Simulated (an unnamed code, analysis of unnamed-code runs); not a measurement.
# Si (Fd-3m): the host for defect calculations

Aim: the runs on the perfect crystal Si (Fd-3m) that a defect calculation needs first.

Method: plane-wave PAW DFT, PBE; relaxation of the host's cell and atoms, in the first sound run; inputs show where later runs differ, in the unnamed code.

Experimental background.

For Si, diamond cubic (bulk crystal), “Periodic corner holes on the Si(111)-7×7 surface can trap silver atoms” (2022, pmc:9142567) quotes earlier work: lattice constant a (cubic lattice parameter, quoted experimental value) 5.431 Å [literature experimental value quoted without source or temperature in the computational …].

“Enhanced near-infrared absorber: two-step fabricated structured black silicon and its device application” (2018, pmc:6179974) reports for Si, diamond cubic, by absorptance spectroscopy with Tauc analysis (unstructured n-type silicon wafer, reference for black silicon, 300 K): band gap (indirect optical gap from Tauc plot of Kubelka-Munk function) 1.12 eV [Extrapolated Tauc tangent of Kubelka-Munk function at room temperature; phonon-assisted …].

## (1) Starting point

It takes space group Fd-3m (No. 227, cubic). Conventional cell: a = 5.433 Å, b = 5.433 Å, c = 5.433 Å, α = 90.00°, β = 90.00°, γ = 90.00°. Nearest to Si lie 4 Si at 2.35 Å.

## (2) Host cell relaxation

Cell and atoms are relaxed together, until forces and stress fall under their thresholds.

Input file cell/input.yaml:

```yaml
crystal:
  lattice:
    - [0.0, 2.7163948, 2.7163948]
    - [2.7163948, 0.0, 2.7163948]
    - [2.7163948, 2.7163948, 0.0]
  atoms:
    - { symbol: Si, position: [0.0, 0.0, 0.0] }
    - { symbol: Si, position: [0.25, 0.25, 0.25] }
basis:
  ecutwfc: 420
  xc_grid: 2
hamiltonian:
  xc: pbe
kpoints:
  mp_grid: { grid: [9, 9, 9] }
scf:
  occupations: { method: fixed }
  max_iter: 100
relax:
  f_tol: 0.005
  max_steps: 60
  cell: {}
output:
  forces: true
  stress: true
checkpoint:
  write: "../cell.run"
  compress: false
  write_wavefunctions: false
  write_every: 100000
```

Command:

```console
> dft run input.yaml --threads 12 --pin off --max-ram 56524MiB --backend cuda --events-out ev --progress --plain --runs-dir out
```

Numbers of over 12 decimals in the logs are rounded to 6 here.

The log of the run:

```text
Engine: dft, aarch64-unknown-linux-gnu
[...]
Pseudopotential: Si, paw, valence charge 4, recommended cutoff 420 eV (normal), Si.paw
Functional definition: PBE
[...]
Crystal: 2 atoms, lattice volume = 40.087 Å³
Basis set: ecut = 420 eV, 749 PW (Γ), exchange–correlation on 54×54×54 points (8 copies of the dense FFT grid, shifted against one another)
Bands: 8, of which v1, the nominal top of the filled ones, is band 4 counted from 1 (3 counted from 0)
[...]
Space group: Fd-3m (ITA 227), of the structure as read, at distance tolerance 3.4e-5 Å
k-points: 35 of 729
[...]
Functional: x = pbe(κ = 0.804, μ = 0.219515), c = pbe(β = 0.066725)
SCF iter   1: F=—  HF=-1271.613409 eV  |F-HF|=—  |Δ(HF+E_count)|=         —  Δρ=1.11e-3  dr2=2.65e-4  ethr=1.77e-3  ⟨swp⟩=4.1  Hψ=2012  notcnv=0  defer=60
[...]
SCF 4 converged in 4 iterations: F = -1271.618702 eV  dr2 = 2.80e-12
relax step   4: F+E_penalty+E_count = -1271.61870216 eV  Δ(F+E_penalty+E_count) = -1.335e-4 eV  max|allowed force component| = 8.558e-17 eV/Å  Δτ_max = 0.0000 Å  P = +0.021 GPa  Ω = 40.913 Å³  stress  [...]
basis re-selected at this cell: Δ(F+E_penalty+E_count) = -1.335e-4 eV, ΔP = +0.006 GPa vs the last step (what re-selecting the basis moved, of the pressure what is left beyond the Pulay correction tha [...]
SCF converged after 4 iterations
Free energy (F): -1271.618702 eV
[...]
Fermi energy:    6.005787 eV
--- Per-component energies (eV) ---
[...]
--- Forces (eV/Å), atoms counted from 1 ---
[...]
--- Stress (GPa, compression-positive) ---
        0.020797       0.000000      -0.000000
        0.000000       0.020797       0.000000
       -0.000000      -0.000000       0.020797
  P = ⅓ Tr σ = 0.0208 GPa (0.208 kbar)
--- Band table (eV; the first three rows and the last of 35) ---
[...]
--- Relaxed structure (3 steps of the walk, 3 accepted, 1 SCFs on fresh bases) ---
[...]
```

The job ended after 2.5 s (1 × NVIDIA GB200 with 12 threads of Arm Neoverse V2, shared host; peak memory 1 GiB; 2.8 s of CPU time).

Step by step:

| step | energy less that of the first step (eV) | largest force component (eV/Å) | pressure (GPa) | volume (Å³) |
| --- | --- | --- | --- | --- |
| 1 | 0.0000 | 0.0000 | 1.91 | 40.09 |
| 2 | -0.0045 | 0.0000 | 0.46 | 40.71 |
| 3 | -0.0048 | 0.0000 | 0.01 | 40.91 |
| 4* | -0.0049 | 0.0000 | 0.02 | 40.91 |

Relaxation steps marked * repeat the geometry before them on a plane-wave basis chosen anew for their cell, so energy and pressure can jump there.

| conventional cell, symmetrised | before | after | change |
| --- | --- | --- | --- |
| a (Å) | 5.433 | 5.470 | +0.7 % |
| b (Å) | 5.433 | 5.470 | +0.7 % |
| c (Å) | 5.433 | 5.470 | +0.7 % |
| volume (Å³/atom) | 20.04 | 20.46 | +2.1 % |

The relaxed structure:

```xyz
2
Lattice="0.0000 2.7349 2.7349 2.7349 0.0000 2.7349 2.7349 2.7349 0.0000" Properties=species:S:1:pos:R:3 pbc="T T T"
Si    0.0000    0.0000    0.0000
Si    1.3675    1.3675    1.3675
```

This step gave:

- pressure: 0.02080 GPa

The relaxation ends with a pressure of 0.02 GPa.

## (3) Dielectric tensors of the host

The response to a uniform electric field gives the electronic dielectric tensor.

This step: plane-wave PAW DFPT, PBE; dielectric tensors, Born charges and zone-centre modes of the host (unnamed code).

Input file eps/input.yaml:

```yaml
crystal:
  lattice:
    - [0.0, 2.7349101877, 2.7349101877]
    - [2.7349101877, 0.0, 2.7349101877]
    - [2.7349101877, 2.7349101877, 0.0]
  atoms:
    - { symbol: Si, position: [0.0, 0.0, 0.0] }
    - { symbol: Si, position: [0.25, 0.25, 0.25] }
basis:
  ecutwfc: 420
hamiltonian:
  xc: pbe
kpoints:
  mp_grid: { grid: [8, 8, 8] }
scf:
  occupations: { method: fixed }
  max_iter: 100
phonons:
  method: dfpt
  dielectric: true
  rigid_motions: translations
```

The log of the run:

```text
[...]
Crystal: 2 atoms, lattice volume = 40.913 Å³
Basis set: ecut = 420 eV, 821 PW (Γ), exchange–correlation on 64×64×64 points (8 copies of the dense FFT grid, shifted against one another)
Bands: 8, of which v1, the nominal top of the filled ones, is band 4 counted from 1 (3 counted from 0)
[...]
k-points: 95 of 512 (irreducible under 4 space group operations, time reversal used)
[...]
SCF iter   1: F=—  HF=-1271.616145 eV  |F-HF|=—  |Δ(HF+E_count)|=         —  Δρ=1.21e-3  dr2=3.75e-4  ethr=1.77e-3  ⟨swp⟩=4.2  Hψ=5493  notcnv=0  defer=172
[...]
SCF iter   2: F=—  HF=-1271.616478 eV  |F-HF|=—  |Δ(HF+E_count)|=   3.34e-4  Δρ=5.24e-4  dr2=6.41e-5  ethr=4.69e-6  ⟨swp⟩=2.1  Hψ=2048  notcnv=0  defer=180
[...]
SCF iter   2: F=—  HF=-1271.619994 eV  |F-HF|=—  |Δ(HF+E_count)|=   4.60e-7  Δρ=4.73e-5  dr2=8.55e-7  ethr=6.88e-8
SCF iter   3: F=-1271.619994 eV  HF=-1271.619994 eV  |F-HF|=6.09e-9  |Δ(HF+E_count)|=   1.01e-7  Δρ=4.94e-6  dr2=5.80e-9  ethr=1.07e-8
SCF 1 converged in 3 iterations: F = -1271.619994 eV  dr2 = 5.80e-9
[...]
WARN: field response: ε∞ stands inside a basis, on 8×8×8 points; the force constants stand on the 8×8×8 k-mesh, whose period is 11.16 times the interband length at k = (0.0000, 0.0000, 0.0000), direct [...]
SCF converged after 6 iterations
Free energy (F): -1271.616493 eV
[...]
Fermi energy:    6.006712 eV
[...]
--- Band table (eV; the first three rows and the last of 95) ---
[...]
--- Phonons (Γ-DFPT): 1 representative perturbation + reference, on 95 of 512 k-points (Σ response iterations 5) ---
  k mesh reduced under 4 symmetry operations, with k and −k counted as one. Each operation leaves every solved perturbation unchanged. A smaller set is not considered because the run solves the response to a homogeneous field
  ASR residual: 5.370e-6 → 0.000e0 eV/Å²; symmetrization residual: 1.227e-14 eV/Å²
  ASR residual per site (eV/Å²): 5.37e-6 5.37e-6
  Γ frequencies (cm⁻¹): 0.00 0.00 0.00 503.03 503.03 503.03
  ε∞ (high-frequency dielectric tensor):
       12.981663     0.000000    -0.000000
        0.000000    12.981663    -0.000000
       -0.000000    -0.000000    12.981663
  ε⁰ (static dielectric tensor: ions relaxed, cell fixed):
       12.981663     0.000000    -0.000000
        0.000000    12.981663    -0.000000
       -0.000000    -0.000000    12.981663
  ε⁰ − ε∞ (ionic part):
        0.000000    -0.000000     0.000000
       -0.000000     0.000000    -0.000000
        0.000000    -0.000000     0.000000
  softest optical mode at Γ: 503.03 cm⁻¹; the repairs (sum rule, projections) moved no ω² at Γ by more than (0.23 cm⁻¹)²
  Born effective charges Z* (e; rows j = field, columns β = displacement):
    site 0:
         0.00000   -0.00000    0.00000
        -0.00000    0.00000   -0.00000
         0.00000   -0.00000    0.00000
    site 1:
         0.00000    0.00000   -0.00000
         0.00000    0.00000    0.00000
        -0.00000    0.00000    0.00000
  Z* charge neutrality: 1.107e-3 e pre-enforcement
  solved inside a basis spanned on kpoints, on 8×8×8 k-points, its susceptibility summed on 12×12×12: ε∞ is read to err by 4.5e-2, Z* by 4.8e-3 e (field_mesh: kpoints solves on kpoints)
  optical modes at Γ without the LO–TO term, one row a degenerate level:
      ω (cm⁻¹)  modes    IR ((D/Å)²/amu)
        503.03      3             0.0000
  optical modes at Γ + LO–TO along q̂ = [1.0000, 0.0000, 0.0000]:
      ω (cm⁻¹)  modes    IR ((D/Å)²/amu)
        503.03      3             0.0000
  optical modes at Γ + LO–TO along q̂ = [0.0000, 1.0000, 0.0000]:
      ω (cm⁻¹)  modes    IR ((D/Å)²/amu)
        503.03      3             0.0000
  optical modes at Γ + LO–TO along q̂ = [0.0000, 0.0000, 1.0000]:
      ω (cm⁻¹)  modes    IR ((D/Å)²/amu)
        503.03      3             0.0000
[...]
```

It took 6.5 s on 1 × NVIDIA GB200 with 12 threads; peak memory 1.6 GiB.

Electronic dielectric tensor:

```
12.98  0.00  0.00
 0.00 12.98  0.00
 0.00  0.00 12.98
```

Static dielectric tensor:

```
12.98  0.00  0.00
 0.00 12.98  0.00
 0.00  0.00 12.98
```

The electronic dielectric tensor is isotropic, 12.98. The static dielectric tensor is isotropic, 12.98.

## (4) Primitive cell on a dense mesh

A dense mesh gives the host's converged energy, against which the supercell's sampling is tested.

This step: plane-wave PAW DFT, PBE; single point of the host's primitive cell on a dense mesh (unnamed code).

Input file dense/input.yaml:

```yaml
crystal:
  lattice:
    - [0.0, 2.7349101877, 2.7349101877]
    - [2.7349101877, 0.0, 2.7349101877]
    - [2.7349101877, 2.7349101877, 0.0]
  atoms:
    - { symbol: Si, position: [0.0, 0.0, 0.0] }
    - { symbol: Si, position: [0.25, 0.25, 0.25] }
basis:
  ecutwfc: 420
  xc_grid: 2
hamiltonian:
  xc: pbe
kpoints:
  mp_grid: { grid: [9, 9, 9] }
scf:
  occupations: { method: fermi_dirac, width: 0.01 }
  max_iter: 80
```

The log of the run:

```text
[...]
Crystal: 2 atoms, lattice volume = 40.913 Å³
Basis set: ecut = 420 eV, 821 PW (Γ), exchange–correlation on 54×54×54 points (8 copies of the dense FFT grid, shifted against one another)
Bands: 8, of which v1, the nominal top of the filled ones, is band 4 counted from 1 (3 counted from 0)
[...]
k-points: 35 of 729
[...]
SCF iter   1: F=—  HF=-1271.618286 eV  |F-HF|=—  |Δ(HF+E_count)|=         —  Δρ=1.27e-3  dr2=4.18e-4  ethr=1.77e-3  ⟨swp⟩=5.8  Hψ=2553  notcnv=0
[...]
SCF iter   2: F=—  HF=-1271.618688 eV  |F-HF|=—  |Δ(HF+E_count)|=   4.02e-4  Δρ=5.37e-4  dr2=6.91e-5  ethr=5.23e-6  ⟨swp⟩=2.2  Hψ=834  notcnv=0
[...]
SCF iter   5: F=-1271.618702 eV  HF=-1271.618702 eV  |F-HF|=9.09e-11  |Δ(HF+E_count)|=   2.42e-8  Δρ=5.21e-7  dr2=6.66e-11  ethr=2.12e-10  ⟨swp⟩=2.0  Hψ=418  notcnv=0
SCF iter   6: F=-1271.618702 eV  HF=-1271.618702 eV  |F-HF|=9.09e-13  |Δ(HF+E_count)|=  1.00e-10  Δρ=1.19e-7  dr2=3.36e-12  ethr=1.00e-12  ⟨swp⟩=1.0  Hψ=837  notcnv=0
SCF 1 converged in 6 iterations: F = -1271.618702 eV  dr2 = 3.36e-12
[...]
SCF converged after 6 iterations
Free energy (F): -1271.618702 eV
[...]
Fermi energy:    6.313322 eV
[...]
```

Elapsed: 1.3 s, on 1 × NVIDIA GB200 with 12 threads; peak memory 1 GiB; 1.5 s of CPU time.

## (5) Self-consistent run

This step: plane-wave PAW DFT, PBE; single point of the defect-free supercell, a test of its k-points (unnamed code).

System of this step: Si (Fd-3m). The cell holds 216 atoms: 216 Si. Its edges and angles: a = 16.409 Å, b = 16.409 Å, c = 16.409 Å, α = 90.0°, β = 90.0°, γ = 90.0°.

Input file pristine.sampling/input.yaml:

```yaml
crystal:
  lattice:
    - [16.409461126, 0.0, 0.0]
    - [0.0, 16.409461126, 0.0]
    - [0.0, 0.0, 16.409461126]
  atoms:
    - { symbol: Si, position: [0.0, 0.0, 0.0] }
    - { symbol: Si, position: [0.0, 0.1666666667, 0.1666666667] }
    - { symbol: Si, position: [0.1666666667, 0.0, 0.1666666667] }
    - { symbol: Si, position: [0.1666666667, 0.1666666667, 0.0] }
    - { symbol: Si, position: [0.0833333333, 0.0833333333, 0.0833333333] }
    - { symbol: Si, position: [0.0833333333, 0.25, 0.25] }
    - { symbol: Si, position: [0.25, 0.0833333333, 0.25] }
    - { symbol: Si, position: [0.25, 0.25, 0.0833333333] }
    - { symbol: Si, position: [0.0, 0.0, 0.3333333333] }
    - { symbol: Si, position: [0.0, 0.1666666667, 0.5] }
    - { symbol: Si, position: [0.1666666667, 0.0, 0.5] }
    - { symbol: Si, position: [0.1666666667, 0.1666666667, 0.3333333333] }
    - { symbol: Si, position: [0.0833333333, 0.0833333333, 0.4166666667] }
    - { symbol: Si, position: [0.0833333333, 0.25, 0.5833333333] }
    - { symbol: Si, position: [0.25, 0.0833333333, 0.5833333333] }
    - { symbol: Si, position: [0.25, 0.25, 0.4166666667] }
    - { symbol: Si, position: [0.0, 0.0, 0.6666666667] }
    - { symbol: Si, position: [0.0, 0.1666666667, 0.8333333333] }
    - { symbol: Si, position: [0.1666666667, 0.0, 0.8333333333] }
    - { symbol: Si, position: [0.1666666667, 0.1666666667, 0.6666666667] }
    - { symbol: Si, position: [0.0833333333, 0.0833333333, 0.75] }
    - { symbol: Si, position: [0.0833333333, 0.25, 0.9166666667] }
    - { symbol: Si, position: [0.25, 0.0833333333, 0.9166666667] }
    - { symbol: Si, position: [0.25, 0.25, 0.75] }
    - { symbol: Si, position: [0.0, 0.3333333333, 0.0] }
    - { symbol: Si, position: [0.0, 0.5, 0.1666666667] }
    - { symbol: Si, position: [0.1666666667, 0.3333333333, 0.1666666667] }
    - { symbol: Si, position: [0.1666666667, 0.5, 0.0] }
    - { symbol: Si, position: [0.0833333333, 0.4166666667, 0.0833333333] }
    - { symbol: Si, position: [0.0833333333, 0.5833333333, 0.25] }
[... 180 atom lines left out ...]
    - { symbol: Si, position: [0.8333333333, 0.6666666667, 0.8333333333] }
    - { symbol: Si, position: [0.8333333333, 0.8333333333, 0.6666666667] }
    - { symbol: Si, position: [0.75, 0.75, 0.75] }
    - { symbol: Si, position: [0.75, 0.9166666667, 0.9166666667] }
    - { symbol: Si, position: [0.9166666667, 0.75, 0.9166666667] }
    - { symbol: Si, position: [0.9166666667, 0.9166666667, 0.75] }
basis:
  ecutwfc: 420
  xc_grid: 2
hamiltonian:
  xc: pbe
kpoints:
  mp_grid: { grid: [1, 1, 1] }
scf:
  occupations: { method: fermi_dirac, width: 0.01 }
  max_iter: 80
```

The log of the run:

```text
[...]
Crystal: 216 atoms, lattice volume = 4418.582 Å³
Basis set: ecut = 420 eV, 86407 PW (Γ), exchange–correlation on 240×240×240 points (8 copies of the dense FFT grid, shifted against one another)
Bands: 648, of which v1, the nominal top of the filled ones, is band 432 counted from 1 (431 counted from 0)
[...]
k-points: 1
[...]
SCF iter   1: F=—  HF=-137331.810924 eV  |F-HF|=—  |Δ(HF+E_count)|=         —  Δρ=8.91e-4  dr2=1.74e-2  ethr=1.77e-3  ⟨swp⟩=6.0  Hψ=2987  notcnv=0  defer=93
[...]
SCF iter   2: F=—  HF=-137331.838303 eV  |F-HF|=—  |Δ(HF+E_count)|=   2.74e-2  Δρ=4.61e-4  dr2=4.91e-3  ethr=2.02e-6  ⟨swp⟩=3.0  Hψ=1100  notcnv=0  defer=204
[...]
automatic band count: iteration 3 solves 500 bands in place of 648: the levels show a gap, and the empty bands left out lie too high to hold charge; the band table lists the bands solved (type scf.n_e [...]
[...]
SCF iter   5: F=-137331.840803 eV  HF=-137331.840803 eV  |F-HF|=1.11e-7  |Δ(HF+E_count)|=   5.06e-6  Δρ=4.22e-6  dr2=9.07e-7  ethr=4.52e-9  ⟨swp⟩=2.0  Hψ=876  notcnv=0  defer=56
SCF iter   6: F=-137331.840803 eV  HF=-137331.840803 eV  |F-HF|=1.98e-9  |Δ(HF+E_count)|=   1.49e-8  Δρ=6.38e-7  dr2=3.36e-8  ethr=1.05e-10  ⟨swp⟩=1.0  Hψ=1380  notcnv=0
SCF 1 converged in 6 iterations: F = -137331.840803 eV  dr2 = 3.36e-8
[...]
SCF converged after 6 iterations
Free energy (F): -137331.840803 eV
[...]
Fermi energy:    6.383028 eV
[...]
```

Wall time 3.1 s (1 × NVIDIA GB200 with 12 threads); peak memory 1.6 GiB; 4.9 s of CPU time.

Numbers from this step:

| Quantity | Value |
| --- | --- |
| energy over dense mesh | 0.01379 eV/atom |

## (6) Results

```json
{
  "primitive cell vectors, lengths": "3.868, 3.868, 3.868 Å",
  "electronic dielectric constant": "12.98",
  "static dielectric constant": "12.98",
  "gap on the k-mesh of the response run (PBE)": "0.65 eV",
  "energy an atom at the zone centre alone less that on the dense mesh": "0.014 eV"
}
```

In words: Step 2: The cell grew by 2.1 % in volume. The k-mesh can miss the band edges, so this gap is an upper bound at this level. All at zero temperature.

Comparison with the measured values:

```
                         quantity  measured              PBE
           lattice constant a (Å)     5.431   5.470 (+0.7 %)
band gap (gap on the k-mesh) (eV)      1.12  0.62 (-0.50 eV)
```

Measured values from pmc:9142567 (2022) and pmc:6179974 (2018).

How well it matches: The lattice constant a is off by +0.7 %: fair agreement. The band gap is off by -0.50 eV. Local and semilocal functionals usually give gaps below the measured ones. The computed gap is read on a k-mesh, which can miss the band edges. An optical gap can lie under the band gap by the exciton's binding. Zero-point and thermal motion shift the measured gap. The grades are ours: good and fair within 0.7 and 1.5 % for the lattice constant a. For lattice constants the calculation has a static lattice, without zero-point motion or thermal expansion. As a rule both would widen the computed cell, so the excess over experiment is if anything larger than shown.

[Logs are printed without paths, hosts, clocks, repeated set-up lines and the standing remarks that a program may print on its own settings, such as how far it seeks lower states.]

[Hosts, paths, dates, database ids (printed as entryN), source tags and the programs' standing remarks are cut or masked in the printed files.]

[Runs of the host that timed out are not shown.]

[For some hosts the program warned that the k-mesh of the response run may be too coarse for force constants and the static dielectric constant; such warnings are not always shown.]
